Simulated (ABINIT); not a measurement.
# SnSe2 (P-3m1): bands and cutoff in G0W0 with ABINIT

Wanted: a converged G0W0 gap of SnSe2 (P-3m1), or an estimate of the limit.

Method: PBE and many-body steps on it, plane waves, in ABINIT 10.8.3.

**1. Set-up**

The structure is trigonal, space group P-3m1 (No. 164). Conventional cell: a = 3.811 Å, b = 3.811 Å, c = 6.136 Å, α = 90.00°, β = 90.00°, γ = 120.00°. Nearest to Sn lie 6 Se at 2.68 Å. Se has 3 Sn at 2.68 Å nearest. Farther neighbours and most contacts between anions are not listed.

The cell and positions come from the Crystallography Open Database and are kept as given unless a step says otherwise.

**2. Empty states on the mesh, 3×3×2 mesh, 591 bands**

This step: ABINIT 10.8.3; DFT, PBE, plane waves, norm-conserving pseudopotentials.

The sums over transitions need many empty states on a uniform mesh; this step solves for them.

Input file run.abi:

```
acell 3*1.0 Angstrom
rprim 
  3.810999999987 0.000000000003 0.000000000000
  -1.905499999996 3.300422813810 0.000000000000
  0.000000000000 0.000000000000 6.136000000000
ntypat 2
znucl 50 34
natom 3
typat 1 2 2
xred 
  0.000000000000 0.000000000000 0.000000000000
  0.333333333333 0.666666666667 0.249000000000
  0.666666666667 0.333333333333 0.751000000000
pp_dirpath "pseudos"
pseudos "Sn.upf, Se.upf"
ecut 48
ngkpt 3 3 2
nshiftk 1
shiftk 0 0 0
kptopt 1
chksymbreak 0
iscf -2
irdden 1
istwfk *1
nband 591
nbdbuf 52
tolwfr 1e-09
nstep 60
prtvol 0
indata_prefix "in"
outdata_prefix "out"
tmpdata_prefix "tmp"
```

Started as:

```sh
$ OMP_NUM_THREADS=1 mpirun -n 6 abinit run.abi > log
```

Numbers of over 12 decimals in the logs are rounded to 6 here.

Output:

```text
.Version 10.8.3 of ABINIT. v10.8.2 released Aug 2026.

 Symmetries : space group P-3 m 1 (#164); Bravais hP (primitive hexag.)
[... echo of the input left out ...]
== DATASET  1 ==================================================================
-   mpi_nproc: 6, omp_nthreads: 1 (-1 if OMP is not activated)

--- !DatasetInfo
iteration_state: {dtset: 1, }
dimensions: {natom: 3, nkpt: 6, mband: 591, nsppol: 1, nspinor: 1, nspden: 1, mpw: 8305, }
cutoff_energies: {ecut:  48.0, pawecutdg:  -1.0, }
[...]
7.51956    7.52089    7.52090    7.53888    7.53889    7.55431    7.55433    7.55912
   7.56227    7.56228    7.58135    7.61640    7.61669    7.61862    7.61919    7.63282
   7.68482    7.69090    7.69282    7.69477    7.69731    7.70338    7.72238
 prteigrs : prtvol=0 or 1, do not print more k-points.

== END DATASET(S) ==============================================================
================================================================================

 -outvars: echo values of variables after computation  --------
            nband         591
             nkpt           6
          spgroup         164
 [... the other variables as echoed above ...]

 Calculation completed.
```

The job ended after 6.2 min (6 MPI ranks of Arm Neoverse V2, shared host; peak memory 1.2 GiB; 37 min of CPU time).

This step gave:

```yaml
gap: 1.100 eV
k_of_the_valence_top: 0, 0, 0
k_of_the_conduction_bottom: 0, 0, 0
least_direct_gap: 1.100 eV
k_points_computed: 6
lowest_point_of_the_top_converged_band_above_the_valence_top: 189.6552 eV
```

On this mesh the gap is 1.100 eV.

The density comes from a self-consistent run that is not shown.

**3. Screening, 3×3×2 mesh, 135 bands, screening to 93.3 eV**

The RPA dielectric matrix is built and inverted for each q.

This step: RPA screening on PBE, plane waves, norm-conserving pseudopotentials.

run.abi, as its differences from that of step 2:

```diff
@@ -21,10 +21,11 @@
 chksymbreak 0
-iscf -2
-irdden 1
 istwfk *1
-nband 591
-nbdbuf 52
-tolwfr 1e-09
-nstep 60
-prtvol 0
+occopt 1
+irdwfk 1
+optdriver 3
+nband 135
+ecuteps 3.43
+inclvkb 2
+awtr 1
+symchi 1
 indata_prefix "in"
```

Started as:

```sh
$ OMP_NUM_THREADS=1 mpirun -n 8 abinit run.abi > log
```

Output:

```text
.Version 10.8.3 of ABINIT. v10.8.2 released Aug 2026.

 Symmetries : space group P-3 m 1 (#164); Bravais hP (primitive hexag.)
[... echo of the input left out ...]
== DATASET  1 ==================================================================
-   mpi_nproc: 8, omp_nthreads: 1 (-1 if OMP is not activated)

--- !DatasetInfo
iteration_state: {dtset: 1, }
dimensions: {natom: 3, nkpt: 6, mband: 135, nsppol: 1, nspinor: 1, nspden: 1, mpw: 8305, }
cutoff_energies: {ecut:  48.0, pawecutdg:  -1.0, }
electrons: {nelect:   7.00000000E+01, charge:   0.00000000E+00, occopt:   1.00000000E+00, tsmear:   1.00000000E-02, }

 SCREENING: Calculation of the susceptibility and dielectric matrices

 Based on a program developped by R.W. Godby, V. Olevano, G. Onida, and L. Reining.
 Incorporated in ABINIT by V. Olevano, G.-M. Rignanese, and M. Torrent.
.Using double precision arithmetic ; gwpc =  8

[... cell and pseudopotentials left out ...]
--------------------------------------------------------------------------------

 ==== K-mesh for the wavefunctions ====
 Number of points in the irreducible wedge :     6
[... list of points left out ...]
 Together with 12 symmetry operations and time-reversal symmetry
 yields    18 points in the full Brillouin Zone.

 ==== Q-mesh for the screening function ====
 Number of points in the irreducible wedge :     6
[... list of points left out ...]
 Together with 12 symmetry operations and time-reversal symmetry
 yields    18 points in the full Brillouin Zone.

 setmesh: FFT mesh size selected  =    25x   25x   45
          total number of points  =        28125

 vcoul_init : cutoff-mode = AUXILIARY_FUNCTION
 q-points for optical limit:   1
     1)      0.000010    0.000020    0.000030

- screening: taking advantage of time-reversal symmetry
- Maximum band index for partially occupied states nbvw = 35
- Remaining bands to be divided among processors   nbcw = 100
- Number of bands treated by each node ~12

 Number of electrons calculated from density =   70.0000; Expected =   70.0000
 average of density, n =  0.134403
 r_s =    1.2111
 omega_plasma =   35.3638 [eV]

 calculating chi0 at frequencies [eV] :
  1    0.000000E+00    0.000000E+00
  2    0.000000E+00    3.536384E+01

--------------------------------------------------------------------------------
  q-point number  1        q = ( 0.000000, 0.000000, 0.000000) [r.l.u.]
--------------------------------------------------------------------------------
[... chi0 elements left out ...]
 For q-point:  0.000010 0.000020 0.000030
  dielectric constant =  19.5522
  dielectric constant without local fields =  22.2715

  Average fulfillment of the sum rule on Im[epsilon] for q-point    1 :     37.49  [%]
[... wings left out ...]
  q-point number  2        q = ( 0.333333, 0.000000, 0.000000) [r.l.u.]
--------------------------------------------------------------------------------
[... chi0 elements left out ...]
  Average fulfillment of the sum rule on Im[epsilon] for q-point    2 :     40.24  [%]

 [... 4 further q-points ...]
```

Wall time 24 s (8 MPI ranks); peak memory 2 GiB.

This step gave:

```yaml
eps_infinity_with_local_fields_on_this_mesh_along_the_program_s_q_direction: 19.55
the_same_without_local_fields: 22.27
plasma_frequency: 35.36 eV
plane_waves_in_the_screening_matrix: 147
```

Local fields lower ε∞ by 12 %. On a Γ-centred mesh this coarse the value itself is usually too large, while a short band sum pulls it down.

**4. 135 bands, 93.3 eV**

The self-energy is evaluated for the states that the input lists, and the levels follow from it, in one-shot runs by the linearised quasiparticle equation.

This step: G0W0 on PBE, plane waves, norm-conserving pseudopotentials.

run.abi, as its differences from that of step 3:

```diff
@@ -24,8 +24,17 @@
 irdwfk 1
-optdriver 3
+optdriver 4
 nband 135
+gwcalctyp 0
+ecutsigx 48
+symsigma 1
+nkptgw 2
+kptgw 
+  0.0000000000 0.0000000000 0.0000000000
+  0.0000000000 0.0000000000 0.5000000000
+bdgw 
+  33 37
+  34 37
 ecuteps 3.43
-inclvkb 2
-awtr 1
-symchi 1
+irdscr 1
+ppmodel 1
 indata_prefix "in"
```

Output:

```text
.Version 10.8.3 of ABINIT. v10.8.2 released Aug 2026.

 Symmetries : space group P-3 m 1 (#164); Bravais hP (primitive hexag.)
[... echo of the input left out ...]
== DATASET  1 ==================================================================
-   mpi_nproc: 8, omp_nthreads: 1 (-1 if OMP is not activated)

--- !DatasetInfo
iteration_state: {dtset: 1, }
dimensions: {natom: 3, nkpt: 6, mband: 135, nsppol: 1, nspinor: 1, nspden: 1, mpw: 8305, }
cutoff_energies: {ecut:  48.0, pawecutdg:  -1.0, }
electrons: {nelect:   7.00000000E+01, charge:   0.00000000E+00, occopt:   1.00000000E+00, tsmear:   1.00000000E-02, }

 SIGMA: Calculation of the GW corrections

 Based on a program developped by R.W. Godby, V. Olevano, G. Onida, and L. Reining.
 Incorporated in ABINIT by V. Olevano, G.-M. Rignanese, and M. Torrent.
.Using double precision arithmetic ; gwpc =  8

[... cell and pseudopotentials left out ...]
--------------------------------------------------------------------------------

 ==== K-mesh for the wavefunctions ====
 Number of points in the irreducible wedge :     6
[... list of points left out ...]
 Together with 12 symmetry operations and time-reversal symmetry
 yields    18 points in the full Brillouin Zone.

 ==== Q-mesh for screening function ====
 Number of points in the irreducible wedge :     6
[... list of points left out ...]
 Together with 12 symmetry operations and time-reversal symmetry
 yields    18 points in the full Brillouin Zone.

 vcoul_init : cutoff-mode = AUXILIARY_FUNCTION
 q-points for optical limit:   1
     1)      0.000010    0.000020    0.000030
 setmesh: FFT mesh size selected  =    40x   40x   75
          total number of points  =       120000

 Number of electrons calculated from density =   70.0000; Expected =   70.0000
 average of density, n =  0.134403
 r_s =    1.2111
 omega_plasma =   35.3638 [eV]

 === KS Band Gaps ===
  >>>> For spin  1
   Minimum direct gap =   1.0998 [eV], located at k-point      :   0.0000  0.0000  0.0000
   Fundamental gap    =   1.0998 [eV], Top of valence bands at :   0.0000  0.0000  0.0000
                                       Bottom of conduction at :   0.0000  0.0000  0.0000
 SIGMA fundamental parameters:
 PLASMON POLE MODEL  1
 number of plane-waves for SigmaX                 8305
 number of plane-waves for SigmaC and W            147
 number of plane-waves for wavefunctions          8305
 number of bands                                   135
 number of independent spin polarizations            1
 number of spinorial components                      1
 number of k-points in IBZ                           6
 number of q-points in IBZ                           6
 number of symmetry operations                      12
 number of k-points in BZ                           18
 number of q-points in BZ                           18
 number of frequencies for dSigma/dE                 9
 frequency step for dSigma/dE [eV]                0.25
 number of omega for Sigma on real axis              0
 max omega for Sigma on real axis  [eV]           0.00
 zcut for avoiding poles [eV]                     0.10

 EPSILON^-1 parameters (SCR file):
 dimension of the eps^-1 matrix on file            147
 dimension of the eps^-1 matrix used               147
 number of plane-waves for wavefunctions          8305
 number of bands                                   135
 number of q-points in IBZ                           6
 number of frequencies                               2
 number of real frequencies                          1
 number of imag frequencies                          1

 matrix elements of self-energy operator (all in [eV])

 Perturbative Calculation

--- !SelfEnergy_ee
iteration_state: {dtset: 1, }
kpoint     : [   0.000,    0.000,    0.000, ]
spin       : 1
KS_gap     :    1.100
QP_gap     :    1.662
Delta_QP_KS:    0.562
data: !SigmaeeData |
     Band     E0 <VxcDFT>   SigX SigC(E0)      Z dSigC/dE  Sig(E)    E-E0       E
       33   5.249 -14.622 -16.811   2.070   0.790  -0.266 -14.717  -0.095   5.155
       34   5.249 -14.622 -16.811   2.070   0.790  -0.266 -14.717  -0.095   5.155
       35   5.637 -14.683 -16.739   1.962   0.792  -0.262 -14.757  -0.074   5.563
       36   6.737 -13.871 -10.050  -3.219   0.809  -0.236 -13.383   0.488   7.224
       37   8.603 -11.502  -7.047  -4.072   0.813  -0.230 -11.191   0.311   8.914

--- !SelfEnergy_ee
iteration_state: {dtset: 1, }
kpoint     : [   0.000,    0.000,    0.500, ]
spin       : 1
KS_gap     :    2.690
QP_gap     :    3.422
Delta_QP_KS:    0.731
data: !SigmaeeData |
     Band     E0 <VxcDFT>   SigX SigC(E0)      Z dSigC/dE  Sig(E)    E-E0       E
       34   5.402 -14.775 -16.912   2.038   0.791  -0.264 -14.853  -0.078   5.324
       35   5.402 -14.775 -16.912   2.038   0.791  -0.264 -14.853  -0.078   5.324
       36   8.093 -14.652 -10.441  -3.397   0.802  -0.246 -13.999   0.653   8.746
       37   8.570 -11.761  -7.309  -4.064   0.814  -0.229 -11.445   0.316   8.886

== END DATASET(S) ==============================================================
================================================================================

 -outvars: echo values of variables after computation  --------
           etotal      0.0000000000E+00
            nband         135
             nkpt           6
          spgroup         164
 [... the other variables as echoed above ...]

 Calculation completed.
```

Elapsed: 4.5 s, on 8 MPI ranks; peak memory 1.5 GiB; 35 s of CPU time.

This step gave:

```
G0W0 gap on the points computed              : 1.661 eV
starting gap on the mesh                     : 1.100 eV
k of the valence top                         : 0, 0, 0
k of the conduction bottom                   : 0, 0, 0
Z at the valence top                         : 0.792
Z at the conduction bottom                   : 0.809
least direct G0W0 gap on the computed points : 1.661 eV
```

The gap on the mesh goes from 1.10 eV to 1.66 eV, a correction of +0.56 eV.

**5. Screening, 3×3×2 mesh, 187 bands, screening to 123.5 eV**

This step: RPA screening on PBE, plane waves, norm-conserving pseudopotentials.

run.abi, as its differences from that of step 4:

```diff
@@ -24,17 +24,8 @@
 irdwfk 1
-optdriver 4
-nband 135
-gwcalctyp 0
-ecutsigx 48
-symsigma 1
-nkptgw 2
-kptgw 
-  0.0000000000 0.0000000000 0.0000000000
-  0.0000000000 0.0000000000 0.5000000000
-bdgw 
-  33 37
-  34 37
-ecuteps 3.43
-irdscr 1
-ppmodel 1
+optdriver 3
+nband 187
+ecuteps 4.54
+inclvkb 2
+awtr 1
+symchi 1
 indata_prefix "in"
```

Output:

```text
.Version 10.8.3 of ABINIT. v10.8.2 released Aug 2026.

 Symmetries : space group P-3 m 1 (#164); Bravais hP (primitive hexag.)
[... echo of the input left out ...]
== DATASET  1 ==================================================================
-   mpi_nproc: 8, omp_nthreads: 1 (-1 if OMP is not activated)

--- !DatasetInfo
iteration_state: {dtset: 1, }
dimensions: {natom: 3, nkpt: 6, mband: 187, nsppol: 1, nspinor: 1, nspden: 1, mpw: 8305, }
cutoff_energies: {ecut:  48.0, pawecutdg:  -1.0, }
electrons: {nelect:   7.00000000E+01, charge:   0.00000000E+00, occopt:   1.00000000E+00, tsmear:   1.00000000E-02, }

 SCREENING: Calculation of the susceptibility and dielectric matrices

 Based on a program developped by R.W. Godby, V. Olevano, G. Onida, and L. Reining.
 Incorporated in ABINIT by V. Olevano, G.-M. Rignanese, and M. Torrent.
.Using double precision arithmetic ; gwpc =  8

[... cell and pseudopotentials left out ...]
--------------------------------------------------------------------------------

 ==== K-mesh for the wavefunctions ====
 Number of points in the irreducible wedge :     6
[... list of points left out ...]
 Together with 12 symmetry operations and time-reversal symmetry
 yields    18 points in the full Brillouin Zone.

 ==== Q-mesh for the screening function ====
 Number of points in the irreducible wedge :     6
[... list of points left out ...]
 Together with 12 symmetry operations and time-reversal symmetry
 yields    18 points in the full Brillouin Zone.

 setmesh: FFT mesh size selected  =    25x   25x   48
          total number of points  =        30000

 vcoul_init : cutoff-mode = AUXILIARY_FUNCTION
 q-points for optical limit:   1
     1)      0.000010    0.000020    0.000030

- screening: taking advantage of time-reversal symmetry
- Maximum band index for partially occupied states nbvw = 35
- Remaining bands to be divided among processors   nbcw = 152
- Number of bands treated by each node ~19

 Number of electrons calculated from density =   70.0000; Expected =   70.0000
 average of density, n =  0.134403
 r_s =    1.2111
 omega_plasma =   35.3638 [eV]

 calculating chi0 at frequencies [eV] :
  1    0.000000E+00    0.000000E+00
  2    0.000000E+00    3.536384E+01

--------------------------------------------------------------------------------
  q-point number  1        q = ( 0.000000, 0.000000, 0.000000) [r.l.u.]
--------------------------------------------------------------------------------
[... chi0 elements left out ...]
 For q-point:  0.000010 0.000020 0.000030
  dielectric constant =  19.5587
  dielectric constant without local fields =  22.2810

  Average fulfillment of the sum rule on Im[epsilon] for q-point    1 :     45.56  [%]
[... wings left out ...]
  q-point number  2        q = ( 0.333333, 0.000000, 0.000000) [r.l.u.]
--------------------------------------------------------------------------------
[... chi0 elements left out ...]
  Average fulfillment of the sum rule on Im[epsilon] for q-point    2 :     48.34  [%]

 [... 4 further q-points ...]
```

Run time: 37 s. Hardware: 8 MPI ranks; peak memory 2.3 GiB; 4.9 min of CPU time.

This step gave:

```
ε∞ with local fields, on this mesh, along the program's q direction : 19.56
the same without local fields                                       : 22.28
plasma frequency                                                    : 35.36 eV
plane waves in the screening matrix                                 : 245
```

[end of part 1 of 2]

[Paths, hosts, dates, memory and timing lines, banners, echoed tables and standing remarks are left out of the program output.]

[Logs are printed without paths, hosts, clocks, repeated set-up lines and the standing remarks that a program may print on its own settings, such as how far it seeks lower states.]

[Runs of the session that timed out or met a known fault of the program may be left out.]

[Hosts, paths, dates, database ids (printed as entryN), source tags and the programs' standing remarks are cut or masked in the printed files.]

[G0W0 gaps are taken among the corrected bands and points alone; a level outside them can change the order at an edge.]

[Where the unnamed code stands beside ABINIT at settings called matched, ABINIT's density can come from a denser mesh and the files from another edition; pairs whose starting gaps differed by over 0.03 eV were left out, so agreement reads better than it is.]
